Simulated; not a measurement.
# Collinear magnetic orders of Mn5Ge3

Does Mn5Ge3 prefer parallel or opposed moments?

Method: PBEsol; plane-wave spin-polarised DFT, collinear, default PAW files, self-consistent single point.

## 1. The structure

It takes space group P6_3/mcm (No. 193, hexagonal). Conventional cell: a = 7.200 Å, b = 7.200 Å, c = 4.998 Å, α = 90.00°, β = 90.00°, γ = 120.00°. Mn has 5 Ge at 2.48 to 2.73 Å nearest. Nearest to Mn lie 2 Mn at 2.50 Å and 6 Ge at 2.54 Å. Ge has 9 Mn at 2.48 to 2.73 Å nearest. Farther neighbours are not listed.

## 2. Run 1 (ferro ++++++++++)

The density is converged from the given moments; the state reached depends on that start.

All moments start parallel, the simplest order.

Input file input.yaml:

```yaml
crystal:
  lattice:
    - [7.1996863594, 0.0, 0.0]
    - [-3.5998431797, 6.2351112865, 0.0]
    - [0.0, 0.0, 4.9979406806]
  atoms:
    - { symbol: Mn, position: [0.24141583, 0.24141583, 0.75], spin: 3.5 }
    - { symbol: Mn, position: [0.0, 0.75858416, 0.75], spin: 3.5 }
    - { symbol: Mn, position: [0.75858416, 0.0, 0.75], spin: 3.5 }
    - { symbol: Mn, position: [0.24141583, 0.0, 0.25], spin: 3.5 }
    - { symbol: Mn, position: [0.33333333, 0.66666667, 0.0], spin: 3.5 }
    - { symbol: Mn, position: [0.75858416, 0.75858416, 0.25], spin: 3.5 }
    - { symbol: Mn, position: [0.66666667, 0.33333333, 0.0], spin: 3.5 }
    - { symbol: Mn, position: [0.0, 0.24141583, 0.25], spin: 3.5 }
    - { symbol: Mn, position: [0.33333333, 0.66666667, 0.5], spin: 3.5 }
    - { symbol: Mn, position: [0.66666667, 0.33333333, 0.5], spin: 3.5 }
    - { symbol: Ge, position: [0.60555643, 0.0, 0.25] }
    - { symbol: Ge, position: [0.60555643, 0.60555643, 0.75] }
    - { symbol: Ge, position: [0.0, 0.60555643, 0.25] }
    - { symbol: Ge, position: [0.0, 0.39444357, 0.75] }
    - { symbol: Ge, position: [0.39444357, 0.39444357, 0.25] }
    - { symbol: Ge, position: [0.39444357, 0.0, 0.75] }
magnetization:
  spin_polarized: true
kpoints:
  mp_grid: { grid: [6, 6, 8] }
hamiltonian:
  xc: pbesol
scf:
  occupations: { method: fermi_dirac, width: 0.1 }
  lower_state_search: "off"
checkpoint:
  write: ground.run
  compress: false
  write_wavefunctions: false
  write_every: 100000
```

Run with:

```
> dft run input.yaml --threads 32 --pin off --max-ram 92160MiB --backend cuda --events-out ev --progress --plain --runs-dir out --max-vram 78GiB
```

Numbers of over 12 decimals in the logs are rounded to 6 here.

The log of the run:

```text
Engine: dft, aarch64-unknown-linux-gnu
Pseudopotentials: kind: paw
Pseudopotential: Mn, paw, valence charge 15, recommended cutoff 420 eV (normal), Mn.paw
Pseudopotential: Ge, paw, valence charge 14, recommended cutoff 420 eV (normal), Ge.paw
Functional definition: PBEsol
  exchange = pbesol_x
  correlation = pbesol_c
concurrent solve slots: 24 of 32 are kept, ahead of what memory takes: no pass of the eigensolver takes more rounds on 24
device memory: the entry about to start is reckoned to put 21.7 GiB on a device that reports 182.5 GiB free (of which the cap on the GPU budget leaves the run 78.0 GiB)
GPU FFT provider: cuFFT
GPU libraries: cuBLAS 13.8.1, cuFFT 12.4.0, cuSOLVER 12.3.2
GPU matrix products: emulated (plane waves: as basis.precision tells), large ones in fixed point in workspaces of 1.00 GiB
Crystal: 16 atoms, lattice volume = 224.362 Å³
Basis set: ecut = 420 eV, 4385 PW (Γ)
Bands: 162, of which v1, the nominal top of the filled ones, is band 117 counted from 1 (116 counted from 0)
Symmetry: 24 space group operations
Space group: P63/mcm (ITA 193), of the structure as read, at distance tolerance 6.1e-5 Å
Magnetic group: BNS 193.253 (UNI 1483), of the structure as read, at distance tolerance 6.1e-5 Å
k-points: 35 of 288
Non-local potential: Mn, projectors of the file, l = 0: 3, l = 1: 2, l = 2: 3, l = 3: 1
Non-local potential: Ge, projectors of the file, l = 0: 2, l = 1: 2, l = 2: 3, l = 3: 1
PAW form: soft (Blöchl's): semilocal exchange-correlation on the pseudo side does not see the compensation charge
PAW frozen core: Mn, regenerated for the run's functional, and the local potential with it (the file was generated under x = pbe(κ = 0.804, μ = 0.219515), c = pbe(β = 0.066725))
PAW frozen core: Ge, regenerated for the run's functional, and the local potential with it (the file was generated under x = pbe(κ = 0.804, μ = 0.219515), c = pbe(β = 0.066725))
PAW one-centre angular grid: Mn, 590 points (default); XC on 64 Gauss nodes
PAW one-centre angular grid: Ge, 590 points (default); XC on 64 Gauss nodes
Initial density: superposition of atomic densities (chi_scale 0.1, normalization cell)
Starting moments: Σ|m| = 35 μB on 10 of 16 sites
Initial wavefunctions: pseudopotential atomic-orbital guess
GPU buffer pool allocated for 90000 grid points (all kernels)
GPU transforms: local potential and band sums: pruned to the plane-wave sphere, on 50×50×36
Functional: x = pbesol(κ = 0.804, μ = 0.123457), c = pbesol(β = 0.046)
SCF iter   1: F=—  HF=-64210.281789 eV  |F-HF|=—  |Δ(HF+E_count)|=         —  Δρ=5.68e-2 (↑2.31e-2 ↓5.68e-2)  dr2=1.46e1  dr2_m=2.17e0  M=28.680 μB ∫|m|=30.792 μB  β_m=0.30  ethr=3.10e-3  ⟨swp⟩=4.6  Hψ=34972  notcnv=0  defer=327
preconditioner: auto → Kerker (q_TF=auto, 2.747 Å⁻¹)  [metal: Δε(μ)=0.005 eV  Ē_g=15.311 eV  σ=0.100 eV  W_gap=0.01  n_scr=82 (ndim 8)  ℏωp=30.8 eV  f_vac=0.000  D(μ)=8.00/eV (n_scr^D=58)]
spin=Collinear: Kerker preconditioning applied to the charge; magnetization (m = ρ↑ − ρ↓) channel mixes plain (no charge-response kernel on spin).
SCF iter   2: F=—  HF=-64209.871462 eV  |F-HF|=—  |Δ(HF+E_count)|=   4.10e-1  Δρ=4.47e-2 (↑4.47e-2 ↓2.85e-2)  dr2=4.20e0  dr2_m=1.69e0  M=28.485 μB ∫|m|=30.757 μB  β_m=0.30  ethr=3.10e-3  ⟨swp⟩=2.0  Hψ=14893  notcnv=0  defer=1355
Mixer restart at iter 2: flushing history
spin-set hold released at iteration 2 (the charge has settled, or the pull on large starting moments outlasts its swing): the magnetisation degrees of freedom join the quasi-Newton model from the next iteration; the mixer history was flushed
SCF iter   3: F=—  HF=-64209.883529 eV  |F-HF|=—  |Δ(HF+E_count)|=   1.21e-2  Δρ=3.49e-2 (↑1.91e-2 ↓3.49e-2)  dr2=5.61e0  dr2_m=1.04e0  M=28.317 μB ∫|m|=30.675 μB  β_m=0.34  ethr=1.80e-3  ⟨swp⟩=2.5  Hψ=14295  notcnv=0  defer=1352
SCF iter   4: F=—  HF=-64209.811791 eV  |F-HF|=—  |Δ(HF+E_count)|=   7.17e-2  Δρ=2.88e-2 (↑2.88e-2 ↓1.67e-2)  dr2=1.61e0  dr2_m=6.77e-1  M=27.954 μB ∫|m|=30.362 μB  β_m=0.16  ethr=1.80e-3  ⟨swp⟩=2.0  Hψ=14028  notcnv=0  defer=1350
SCF iter   5: F=—  HF=-64209.748022 eV  |F-HF|=—  |Δ(HF+E_count)|=   6.38e-2  Δρ=1.39e-2 (↑1.39e-2 ↓1.17e-2)  dr2=3.77e-1  dr2_m=2.78e-1  M=27.692 μB ∫|m|=30.167 μB  β_m=0.40  ethr=6.87e-4  ⟨swp⟩=2.0  Hψ=12306  notcnv=0  defer=1342
SCF iter   6: F=—  HF=-64209.734409 eV  |F-HF|=—  |Δ(HF+E_count)|=   1.36e-2  Δρ=3.42e-3 (↑3.42e-3 ↓1.72e-3)  dr2=2.18e-2  dr2_m=9.62e-3  M=26.984 μB ∫|m|=29.528 μB  β_m=0.52  ethr=1.61e-4  ⟨swp⟩=2.0  Hψ=18614  notcnv=0  defer=1344
SCF iter   7: F=—  HF=-64209.734571 eV  |F-HF|=—  |Δ(HF+E_count)|=   1.63e-4  Δρ=1.07e-3 (↑9.17e-4 ↓1.07e-3)  dr2=7.30e-3  dr2_m=8.52e-4  M=26.895 μB ∫|m|=29.387 μB  β_m=0.63  ethr=9.32e-6  ⟨swp⟩=2.0  Hψ=16990  notcnv=0  defer=1337
SCF iter   8: F=—  HF=-64209.735532 eV  |F-HF|=—  |Δ(HF+E_count)|=   9.61e-4  Δρ=8.46e-4 (↑5.69e-4 ↓8.46e-4)  dr2=6.67e-3  dr2_m=1.18e-4  M=26.904 μB ∫|m|=29.368 μB  β_m=0.72  ethr=3.12e-6  ⟨swp⟩=1.7  Hψ=11524  notcnv=0  defer=1333
SCF iter   9: F=—  HF=-64209.736243 eV  |F-HF|=—  |Δ(HF+E_count)|=   7.10e-4  Δρ=1.56e-4 (↑1.56e-4 ↓1.36e-4)  dr2=7.15e-5  dr2_m=3.48e-5  M=26.881 μB ∫|m|=29.339 μB  β_m=0.85  ethr=2.85e-6  ⟨swp⟩=1.0  Hψ=10035  notcnv=0  defer=1333
SCF iter  10: F=—  HF=-64209.733804 eV  |F-HF|=—  |Δ(HF+E_count)|=   2.44e-3  Δρ=1.72e-4 (↑1.57e-4 ↓1.72e-4)  dr2=3.23e-4  dr2_m=6.29e-6  M=26.870 μB ∫|m|=29.327 μB  β_m=0.85  ethr=3.06e-8  ⟨swp⟩=2.0  Hψ=16144  notcnv=0  defer=1333
SCF iter  11: F=—  HF=-64209.733790 eV  |F-HF|=—  |Δ(HF+E_count)|=   1.39e-5  Δρ=7.34e-5 (↑7.34e-5 ↓2.12e-5)  dr2=1.65e-5  dr2_m=1.74e-6  M=26.868 μB ∫|m|=29.325 μB  β_m=0.72  ethr=3.06e-8  ⟨swp⟩=2.0  Hψ=15390  notcnv=0  defer=1333
SCF iter  12: F=—  HF=-64209.733788 eV  |F-HF|=—  |Δ(HF+E_count)|=   2.43e-6  Δρ=1.19e-5 (↑9.16e-6 ↓1.19e-5)  dr2=7.57e-7  dr2_m=2.29e-8  M=26.868 μB ∫|m|=29.324 μB  β_m=0.73  ethr=7.05e-9  ⟨swp⟩=2.3  Hψ=15976  notcnv=0  defer=1333
SCF iter  13: F=—  HF=-64209.733788 eV  |F-HF|=—  |Δ(HF+E_count)|=   1.43e-7  Δρ=9.12e-6 (↑9.12e-6 ↓3.61e-6)  dr2=2.81e-7  dr2_m=3.23e-8  M=26.867 μB ∫|m|=29.323 μB  β_m=0.76  ethr=3.24e-10  ⟨swp⟩=2.0  Hψ=16917  notcnv=0  defer=1333
SCF iter  14: F=—  HF=-64209.733788 eV  |F-HF|=—  |Δ(HF+E_count)|=   2.96e-8  Δρ=1.24e-5 (↑1.24e-5 ↓9.69e-6)  dr2=1.64e-6  dr2_m=1.34e-8  M=26.867 μB ∫|m|=29.323 μB  β_m=0.57  ethr=1.20e-10  ⟨swp⟩=3.0  Hψ=18970  notcnv=0  defer=1333  recentre
SCF iter  15: F=-64209.733788 eV  HF=-64209.733788 eV  |F-HF|=2.41e-8  |Δ(HF+E_count)|=   7.91e-8  Δρ=2.17e-6 (↑2.17e-6 ↓8.41e-7)  dr2=2.73e-8  dr2_m=2.91e-9  M=26.867 μB ∫|m|=29.323 μB  ethr=4.27e-11  ⟨swp⟩=1.3  Hψ=23295  notcnv=0
SCF 1 converged in 15 iterations: F = -64209.733788 eV  dr2 = 2.73e-8
  greatest PAW one-centre occupation: 1.002 electrons in one spin orbital (limit 2), on the Mn atom at site 7 (counted from 0), in its partial waves of l = 1
SCF converged after 15 iterations
Magnetization: 26.8672 μB (130.4336 up, 103.5664 down)
Absolute magnetization: 29.3180 μB (∫|ρ↑−ρ↓|, with the PAW one-centre terms)
Spin contamination: 0.6564 ħ² per cell (⟨S²⟩ above its minimum at these occupations)
Per-site moments (μB) at R_I (Å): [(3.038664, 1.022957), (3.038664, 1.022957), (3.038664, 1.022957), (3.038664, 1.022957), (2.168616, 1.030825), (3.038664, 1.022957), (2.168616, 1.030825), (3.038664, 1.022957), (2.168616, 1.030825), (2.168616, 1.030825), (-0.117795, 1.022957), (-0.117795, 1.022957), (-0.117795, 1.022957), (-0.117795, 1.022957), (-0.117795, 1.022957), (-0.117795, 1.022957)]
Free energy (F): -64209.733788 eV
Harris-Foulkes:  -64209.733788 eV  (|F-HF|=2.41e-8)
Internal energy: -64209.384232 eV  (E = F + TS)
E sigma→0 (E₀):  -64209.559010 eV
Entropy (-TS):   -0.349556 eV (-21.847 meV/atom)
Fermi energy:    15.338501 eV
--- Per-component energies (eV) ---
  E_band       = -2617.062298
  E_kinetic    = 3732.668148
  E_local      = -30617.625690  (includes V_loc(G=0)·N_el)
  E_nonlocal   = 4990.652377
  E_hartree    = 13015.963990
  E_xc         = -1580.452733
  E_vxc        = -1842.077489  (∫ρ·V_xc dr)
  E_paw        = -24612.159464  (= ΣΔE_a)
  E_vpaw       = -4912.623152  (= ΣTr[D̂ρ^β])
  E_aug_tail   = 0.001548  (compensation charges beyond the density's cutoff)
  E_ewald      = -29145.636527
  E_core_change = 7.204120  (= ΣΔE_core)
  E_smearing   = -0.349556  (= −TS)
  E_closure    = 0.000000  (closes the sum)
  Σ components = -64209.733788   (vs F -64209.733788, Δ=0.00e0)
```

The job ended after 3 s (1 × NVIDIA GB200 with 32 threads of Arm Neoverse V2, shared host; peak memory 1.1 GiB; 24 s of CPU time).

In the SCF lines HF is the Harris–Foulkes energy and dr2 the Hartree energy of the density residual, in eV; the loop may stop once dr2 is under the threshold and the program's other checks hold. Hψ counts applications of the Hamiltonian.

Site moment by atom:

```csv
atom,site moment (μB)
Mn1,3.04
Mn2,3.04
Mn3,3.04
Mn4,3.04
Mn5,2.17
Mn6,3.04
Mn7,2.17
Mn8,3.04
Mn9,2.17
Mn10,2.17
Ge11,-0.12
Ge12,-0.12
Ge13,-0.12
Ge14,-0.12
Ge15,-0.12
Ge16,-0.12
```

The run ends ferromagnetic, with moments up to 3.04 μB.

## 3. Order 2, typed as antiferro ++−−+−−+−+

Opposed moments come next; the k mesh has the same density, so that energies compare.

input.yaml, as its differences from that of step 2:

```diff
@@ -8,9 +8,9 @@
     - { symbol: Mn, position: [0.0, 0.75858416, 0.75], spin: 3.5 }
-    - { symbol: Mn, position: [0.75858416, 0.0, 0.75], spin: 3.5 }
-    - { symbol: Mn, position: [0.24141583, 0.0, 0.25], spin: 3.5 }
+    - { symbol: Mn, position: [0.75858416, 0.0, 0.75], spin: -3.5 }
+    - { symbol: Mn, position: [0.24141583, 0.0, 0.25], spin: -3.5 }
     - { symbol: Mn, position: [0.33333333, 0.66666667, 0.0], spin: 3.5 }
-    - { symbol: Mn, position: [0.75858416, 0.75858416, 0.25], spin: 3.5 }
-    - { symbol: Mn, position: [0.66666667, 0.33333333, 0.0], spin: 3.5 }
+    - { symbol: Mn, position: [0.75858416, 0.75858416, 0.25], spin: -3.5 }
+    - { symbol: Mn, position: [0.66666667, 0.33333333, 0.0], spin: -3.5 }
     - { symbol: Mn, position: [0.0, 0.24141583, 0.25], spin: 3.5 }
-    - { symbol: Mn, position: [0.33333333, 0.66666667, 0.5], spin: 3.5 }
+    - { symbol: Mn, position: [0.33333333, 0.66666667, 0.5], spin: -3.5 }
     - { symbol: Mn, position: [0.66666667, 0.33333333, 0.5], spin: 3.5 }
```

The log of the run:

```text
[...]
GPU FFT provider: cuFFT
GPU libraries: cuBLAS 13.8.1, cuFFT 12.4.0, cuSOLVER 12.3.2
[...]
Crystal: 16 atoms, lattice volume = 224.362 Å³
Basis set: ecut = 420 eV, 4385 PW (Γ)
Bands: 162, of which v1, the nominal top of the filled ones, is band 117 counted from 1 (116 counted from 0)
Symmetry: 1 space group operations
[...]
k-points: 148 of 288 (time reversal used)
[...]
Starting moments: Σ|m| = 35 μB on 10 of 16 sites
Starting magnetic order: altermagnet, d-wave, bulk spin-momentum locking; spin-degenerate plane through Γ normal to [1 1 0] of the run's lattice
[...]
GPU buffer pool allocated for 90000 grid points (all kernels)
[...]
SCF iter   1: F=—  HF=-64209.114469 eV  |F-HF|=—  |Δ(HF+E_count)|=         —  Δρ=4.50e-2 (↑4.50e-2 ↓4.50e-2)  dr2=1.86e1  dr2_m=2.09e0  M=0.000 μB ∫|m|=31.046 μB  β_m=0.30  ethr=3.10e-3  ⟨swp⟩=4.0  Hψ=147762  notcnv=0  defer=1927
[...]
SCF iter  27: F=-64208.556870 eV  HF=-64208.556870 eV  |F-HF|=7.77e-8  |Δ(HF+E_count)|=   6.26e-8  Δρ=4.79e-6 (↑4.56e-6 ↓4.79e-6)  dr2=9.40e-8  dr2_m=2.60e-8  M=0.000 μB ∫|m|=27.931 μB  ethr=4.27e-11  ⟨swp⟩=1.5  Hψ=93038  notcnv=0
SCF 1 converged in 27 iterations: F = -64208.556870 eV  dr2 = 9.40e-8
[...]
SCF converged after 27 iterations
Magnetization: 0.0000 μB (117.0000 up, 117.0000 down)
Absolute magnetization: 27.9440 μB (∫|ρ↑−ρ↓|, with the PAW one-centre terms)
[...]
Per-site moments (μB) at R_I (Å): [(2.907328, 1.022957), (2.951373, 1.022957), (-2.931271, 1.022957), (-2.951371, 1.022957), (2.017144, 1.030825), (-2.907326, 1.022957), (-1.983143, 1.030825), (2.931273, 1.022957), (-2.017147, 1.030825), (1.983141, 1.030825), (0.025027, 1.022957), (0.00207917, 1.022957), (0.011496, 1.022957), (-0.025027, 1.022957), (-0.00207841, 1.022957), (-0.011495, 1.022957)]
Free energy (F): -64208.556870 eV
[...]
Internal energy: -64207.985334 eV  (E = F + TS)
E sigma→0 (E₀):  -64208.271102 eV
Entropy (-TS):   -0.571536 eV (-35.721 meV/atom)
Fermi energy:    15.393468 eV
[...]
```

The job ended after 16 s (1 × NVIDIA GB200 with 32 threads; peak memory 1.2 GiB).

Site moment by atom:

```csv
atom,site moment (μB)
Mn1,2.91
Mn2,2.95
Mn3,-2.93
Mn4,-2.95
Mn5,2.02
Mn6,-2.91
Mn7,-1.98
Mn8,2.93
Mn9,-2.02
Mn10,1.98
Ge11,0.03
Ge12,0.00
Ge13,0.01
Ge14,-0.03
Ge15,0.00
Ge16,-0.01
```

The run ends antiferromagnetic, with moments up to 2.95 μB, 73.6 meV an atom above the first run in free energy.

## 4. Start 3: antiferro ++++−+−−−−

The density is converged from the given moments; the state reached depends on that start.

input.yaml, as its differences from that of step 3:

```diff
@@ -8,10 +8,10 @@
     - { symbol: Mn, position: [0.0, 0.75858416, 0.75], spin: 3.5 }
-    - { symbol: Mn, position: [0.75858416, 0.0, 0.75], spin: -3.5 }
-    - { symbol: Mn, position: [0.24141583, 0.0, 0.25], spin: -3.5 }
-    - { symbol: Mn, position: [0.33333333, 0.66666667, 0.0], spin: 3.5 }
-    - { symbol: Mn, position: [0.75858416, 0.75858416, 0.25], spin: -3.5 }
+    - { symbol: Mn, position: [0.75858416, 0.0, 0.75], spin: 3.5 }
+    - { symbol: Mn, position: [0.24141583, 0.0, 0.25], spin: 3.5 }
+    - { symbol: Mn, position: [0.33333333, 0.66666667, 0.0], spin: -3.5 }
+    - { symbol: Mn, position: [0.75858416, 0.75858416, 0.25], spin: 3.5 }
     - { symbol: Mn, position: [0.66666667, 0.33333333, 0.0], spin: -3.5 }
-    - { symbol: Mn, position: [0.0, 0.24141583, 0.25], spin: 3.5 }
+    - { symbol: Mn, position: [0.0, 0.24141583, 0.25], spin: -3.5 }
     - { symbol: Mn, position: [0.33333333, 0.66666667, 0.5], spin: -3.5 }
-    - { symbol: Mn, position: [0.66666667, 0.33333333, 0.5], spin: 3.5 }
+    - { symbol: Mn, position: [0.66666667, 0.33333333, 0.5], spin: -3.5 }
     - { symbol: Ge, position: [0.60555643, 0.0, 0.25] }
```

The log of the run:

```text
[...]
GPU FFT provider: cuFFT
GPU libraries: cuBLAS 13.8.1, cuFFT 12.4.0, cuSOLVER 12.3.2
[...]
Crystal: 16 atoms, lattice volume = 224.362 Å³
Basis set: ecut = 420 eV, 4385 PW (Γ)
Bands: 162, of which v1, the nominal top of the filled ones, is band 117 counted from 1 (116 counted from 0)
Symmetry: 4 space group operations
[...]
Free energy (F): -64209.056357 eV
[...]
Internal energy: -64208.623669 eV  (E = F + TS)
E sigma→0 (E₀):  -64208.840013 eV
Entropy (-TS):   -0.432688 eV (-27.043 meV/atom)
Fermi energy:    15.361676 eV
[...]
[key lines of the parts left out:]
SCF converged after 21 iterations
Magnetization: 4.2183 μB (119.1092 up, 114.8908 down)
```

Run time: 6.2 s. Hardware: 1 × NVIDIA GB200 with 32 threads; peak memory 1.1 GiB.

Site moment by atom:

```csv
atom,site moment (μB)
Mn1,3.04
Mn2,3.00
Mn3,3.04
Mn4,2.96
Mn5,-1.96
Mn6,2.96
Mn7,-1.96
Mn8,-3.21
Mn9,-1.96
Mn10,-1.96
Ge11,0.01
Ge12,0.00
Ge13,0.00
Ge14,0.02
Ge15,0.01
Ge16,0.00
```

The run ends ferrimagnetic, with moments up to 3.21 μB, 42.3 meV an atom above the first run in free energy.

## 5. What came out

```
lowest state found                : ferromagnetic (typed ferro ++++++++++)
largest site moment in that state : 3.04 μB
net moment a cell in that state   : 26.9 μB
next state                        : ferrimagnetic, 67.7 meV a magnetic atom higher
```

What this shows: Of the runs that finished, the ferromagnetic state from the start «ferro ++++++++++» lies lowest, with moments up to 3.04 μB, 68 meV a magnetic atom below the next, a ferrimagnetic state. The moment on Mn5 and its copies runs from 1.96 to 2.17 μB over the orders, a modest change.

**Limits.** Only free energies at a smearing of 0.1 eV are compared; with states at the Fermi level the differences shift at zero width. Only 3 distinct end states were reached, which is no proof of the ground state: further patterns and wavevectors are not in the ranking. The cell is a computed entry of a database, at its computed volume; whether it is the phase that this substance takes at low temperature was not checked, so the results belong to this structure alone. The program's own search for lower states was off in the run that this rests on.

[Logs and program files are shortened in this print: banners, set-up blocks, solver, clock and traceback lines can be left out without a mark of their own.]

[Logs are printed without paths, hosts, clocks, repeated set-up lines and the standing remarks that a program may print on its own settings, such as how far it seeks lower states.]

[Hosts, paths, dates, database ids (printed as entryN), source tags and the programs' standing remarks are cut or masked in the printed files.]

[Where a cell is said to come from a database of computed structures, the database is the Materials Project.]
